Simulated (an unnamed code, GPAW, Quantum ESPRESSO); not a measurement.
# Bands by layer and vacuum level of the (100) face of CsCl-type TiAl (slab Ti3Al2), part 3 of 3

Wanted: the bands by layer, the work function or ionisation potential, and valence spectra of the (100) face of CsCl-type TiAl (slab Ti3Al2).

unnamed code, Quantum ESPRESSO 7.5 and GPAW 26.7.0; DFT, PBEsol, plane-wave PAW, default files, scalar-relativistic (the session's first sound run).

So far, work function, upper face (eV): step 2 (relaxation, PBEsol) 4.07; step 3 (bands by layer, PBEsol) 4.08; step 5 (Quantum ESPRESSO: planar potential) 4.11.

## Step 8: GPAW, plane waves (continued)

A(k,E), total over k along the path and E. Zero: Fermi level.

Ten even steps from '_' (0.0 eV⁻¹) to '@' (7.5 eV⁻¹), each cell a mean:
```
____________________________________________________________
____________________________________________________________
--::____________________________________________________..--
__::::________________......__________________________..::__
--::----..______::::::......::--==--..______....::::..==----
++++##%%@@##++******++==============++******++====++@@##++++
----------**%%**--::--++++++====--==++++++++++++**##++------
______..--====++****++======++********++**##**++==--..______
....::..________..::----------::..::--++==::--++--__..::....
..______..::--==++++============--::..__::==--..::--..____..
____..--====++==--..________..::::____....____..::::--::____
++****++++--..____..::::::::::::::--....__________..::==++++
**====--......____________________..--..__________..::--++**
..::__________....______________..........::::......::..::..
____..__________....__________....____..________......::____
....__..____________..........__________......::..::..__....
__....__..______________________________..::::::..........__
______..__..__________________________....::::::::..________
________..__....__________________....__....________________
__________..__....______________....__..____________________
____________..____..............____..______________________
______________..__________________..________________________
```
Columns: k along the path (Å⁻¹) from 0 to 3.37; rows upwards: E (eV) from -7.7 to 3.7.

Peaks of A(k,E) at the labelled points: for each region the eleven nearest the zero at most, each over 6 % of that point's highest, and the highest may be left out; weight and spread sum the levels within three half widths or 0.3 eV, so near peaks share levels. Peaks of the spectral function, the first 40 of 81 rows:

```csv
point,weight on,E (eV),A (1/eV),weight near the peak,rms spread of levels (eV)
M,total,-4.5,3.238,1,0
M,total,-2.92,9.091,3,0.032
M,total,-2.42,7.723,3,0.074
M,total,-0.98,3.318,1,0
M,total,0.4,3.963,1,0
M,total,0.7,6.966,2,0
M,total,1.2,6.697,2,0
M,total,2.32,3.842,2,0.108
M,total,2.52,3.817,2,0.108
M,top,-4.5,0.529,0.159,0
M,top,-2.92,3.362,1.126,0.033
M,top,-2.42,2.859,1.13,0.075
M,top,-0.98,1.131,0.339,0
M,top,0.4,1.735,0.462,0
M,top,0.7,2.39,0.673,0
M,top,1.2,2.399,0.717,0
M,top,2.32,1.348,0.664,0.108
M,top,2.52,1.205,0.664,0.108
M,middle,-4.5,2.18,0.683,0
M,middle,-2.9,2.445,0.748,0.015
M,middle,-2.42,2.006,0.74,0.07
M,middle,-0.98,1.056,0.321,0
M,middle,0.7,2.186,0.653,0
M,middle,1.2,1.899,0.566,0
M,middle,2.34,1.147,0.671,0.107
M,middle,2.54,1.407,0.671,0.107
Γ,total,-7.18,3.191,1,0
Γ,total,-4.46,3.187,1,0
Γ,total,-2.36,3.28,1,0
Γ,total,-1.28,6.019,2,0.032
Γ,total,-0.8,3.885,1,0
Γ,total,-0.48,3.913,1,0
Γ,total,0.06,7.291,4,0.144
Γ,total,0.34,7.297,4,0.144
Γ,total,0.98,6.641,2,0
Γ,total,1.78,3.347,1,0
Γ,top,-7.18,1.378,0.432,0
Γ,top,-4.46,1.038,0.325,0
Γ,top,-2.36,1.356,0.416,0
Γ,top,-1.3,1.631,0.522,0.032
```

The planar mean, electrostatic potential oscillates, so the rows of the table below give means over windows of 1.41 Å about each position, cut where the curve ends. Its maxima inside the range that stand out by 2 % of the span (Å: eV): 7.5: -5.59, 8.9: -4.89, 10.5: -4.89, 11.9: -5.59. Its minima: 6.7: -14.0, 8.1: -10.2, 9.7: -14.1, 11.3: -10.2, 12.7: -14.0.

From the Fermi level. The planar mean, electrostatic potential by z; means over each step:

```csv
z (Å),"planar mean, electrostatic potential (eV)"
0.70,4.08
2.11,4.08
3.52,4.00
4.93,2.60
6.34,-8.51
7.75,-7.85
9.16,-8.82
10.57,-7.65
11.98,-8.51
13.39,-5.08
14.80,3.37
16.21,4.04
17.62,4.08
19.03,4.08
```

The DOS has structure finer than the step of the table below, so its rows give means over 0.25 eV, whole bins alone (the curve runs from -9.95 to 0.55 eV). Peaks (eV: height): -2.050: 4.43, -1.250: 4.93, -0.050: 10.7, 0.350: 9.58.

DOS against E, zero at the Fermi level; means over each step:

```csv
E (eV),DOS (states/eV/cell)
-9.25,0
-9.00,0.00325
-8.75,0.117
-8.50,0.352
-8.25,0.463
-8.00,0.351
-7.75,0.524
-7.50,0.436
-7.25,0.526
-7.00,1.06
-6.75,1.03
-6.50,0.851
-6.25,1.33
-6.00,1.15
-5.75,1.37
-5.50,1.23
-5.25,1.51
-5.00,1.09
-4.75,1.12
-4.50,0.901
-4.25,0.960
-4.00,1.22
-3.75,1.14
-3.50,1.09
-3.25,1.56
-3.00,2.60
-2.75,3.03
-2.50,2.76
-2.25,3.88
-2.00,4.27
-1.75,2.84
-1.50,2.88
-1.25,4.69
-1.00,4.20
-0.75,3.26
-0.50,3.23
-0.25,7.47
0.00,9.28
0.25,8.52
```

Levels are drawn here with a half width of 0.1 eV, so heights of A(k,E) don't compare between steps with other widths.

## Step 9: Cross-check between programs

Same cell, functional and SCF mesh; potentials, basis and cutoffs are each program's own. Levels count from each run's own zero.

```csv
quantity,unnamed code,QE,GPAW
"work function, upper face (eV)",4.08,4.11,4.08
level at M (eV),-2.27,-2.28,-2.27
level at M (eV),-0.98,-0.96,-0.98
level at M (eV),0.40,0.41,0.40
level at M (eV),0.70,0.70,0.70
level at Γ (eV),-0.48,-0.48,-0.48
level at Γ (eV),0.05,0.05,0.05
level at Γ (eV),0.05,0.05,0.05
level at Γ (eV),0.34,0.33,0.34
level at X (eV),-0.27,-0.27,-0.27
level at X (eV),-0.09,-0.09,-0.09
level at X (eV),0.18,0.17,0.18
level at X (eV),0.31,0.31,0.32
```

## Step 10: What came out

```yaml
work_function: 4.08 eV
states_held_at_the_top: 0.05 eV at Γ (49 % on each face); 0.05 eV at Γ (50 % on each face); -0.09 eV at X (49 % on each face); 0.72 eV at X (50 % on each face)
ti_3d_centre_of_the_filled_part_above_minus_10_ev_from_the_plotted_curve_layer_3: -1.75 eV
ti_3d_centre_of_the_filled_part_above_minus_10_ev_from_the_plotted_curve_layer_1: -1.15 eV
```

The Fermi level of the (100) face of CsCl-type TiAl (slab Ti3Al2) lies 4.08 eV below the vacuum. 6 levels of weight over 0.3 between −3.0 and 0.9 eV at the labelled points keep to the outer layers (over 36 % in the top region, under 6 % in the middle), as surface states do (in so thin a slab a quantum-well level with a node in the middle can look the same); of these the nearest to the zero is at 0.05 eV (Γ), an empty state that only inverse or two-photon photoemission would see. At 21.2 eV the valence spectrum has its highest listed peaks within 10.1 eV at 0.1 eV (Ti 3d), 1.1 eV (Ti 3d) and 2.0 eV (Ti 3d). At 1486.7 eV the valence spectrum has its highest listed peaks within 10.1 eV at 0.1 eV (Ti 3d), 1.1 eV (Ti 3d), 2.0 eV (mixed, Ti 3d leading), 5.2 eV (Al 3s) and 5.7 eV (Al 3s). The shell named is the one with most of the intensity, cross sections included, not always the one with most states there. In the main run, from 1486.7 eV towards hard X-rays the Ti 4s share grows by 23 points, as its cross section falls more slowly with photon energy than those of the shells it gains on. The plane-wave programs agree on the work function, upper face to 0.03 eV. Over the 12 levels in this table, those of QE differ from the unnamed code's by 0.005 eV on average and 0.014 eV at most, matching each to the nearest level within 0.3 eV. Over the 12 levels in this table, those of GPAW differ from the unnamed code's by 0.002 eV on average and 0.004 eV at most, matching each to the nearest level within 0.3 eV. The structure comes from a computed Materials Project entry, not from a measurement. Small or evenly spaced maxima in the DOS and spectra can be ripples of the k-mesh or the slab's few quantum-well levels. The slab's own atoms span 6.1 Å, so bulk bands appear as a few quantum-well levels, and states of the two faces can mix.

Wall times in the study that this comes from, which may hold more runs than are used here (PBEsol, Ti3Al2, 5 atoms), on shared hosts:

| program | run | k-mesh | cutoff | hardware | wall time |
| --- | --- | --- | --- | --- | --- |
| unnamed code | SCF, states at listed k-points, fields at the nuclei and DOS | 12×12×1 | 420 eV | 8 threads of Arm Neoverse N1 | 6.1 s |

Each time is that of one step. Some steps read the files of earlier runs, which need not all be listed here.

[Logs are printed without paths, hosts, clocks, repeated set-up lines and the standing remarks that a program may print on its own settings, such as how far it seeks lower states.]

[Hosts, paths, dates, database ids (printed as entryN), source tags and the programs' standing remarks are cut or masked in the printed files.]

[Maps of the electrostatic potential energy from the unnamed code leave out the sawtooth potential of an applied field or a dipole correction, so their vacuum need not be flat; work functions include it.]
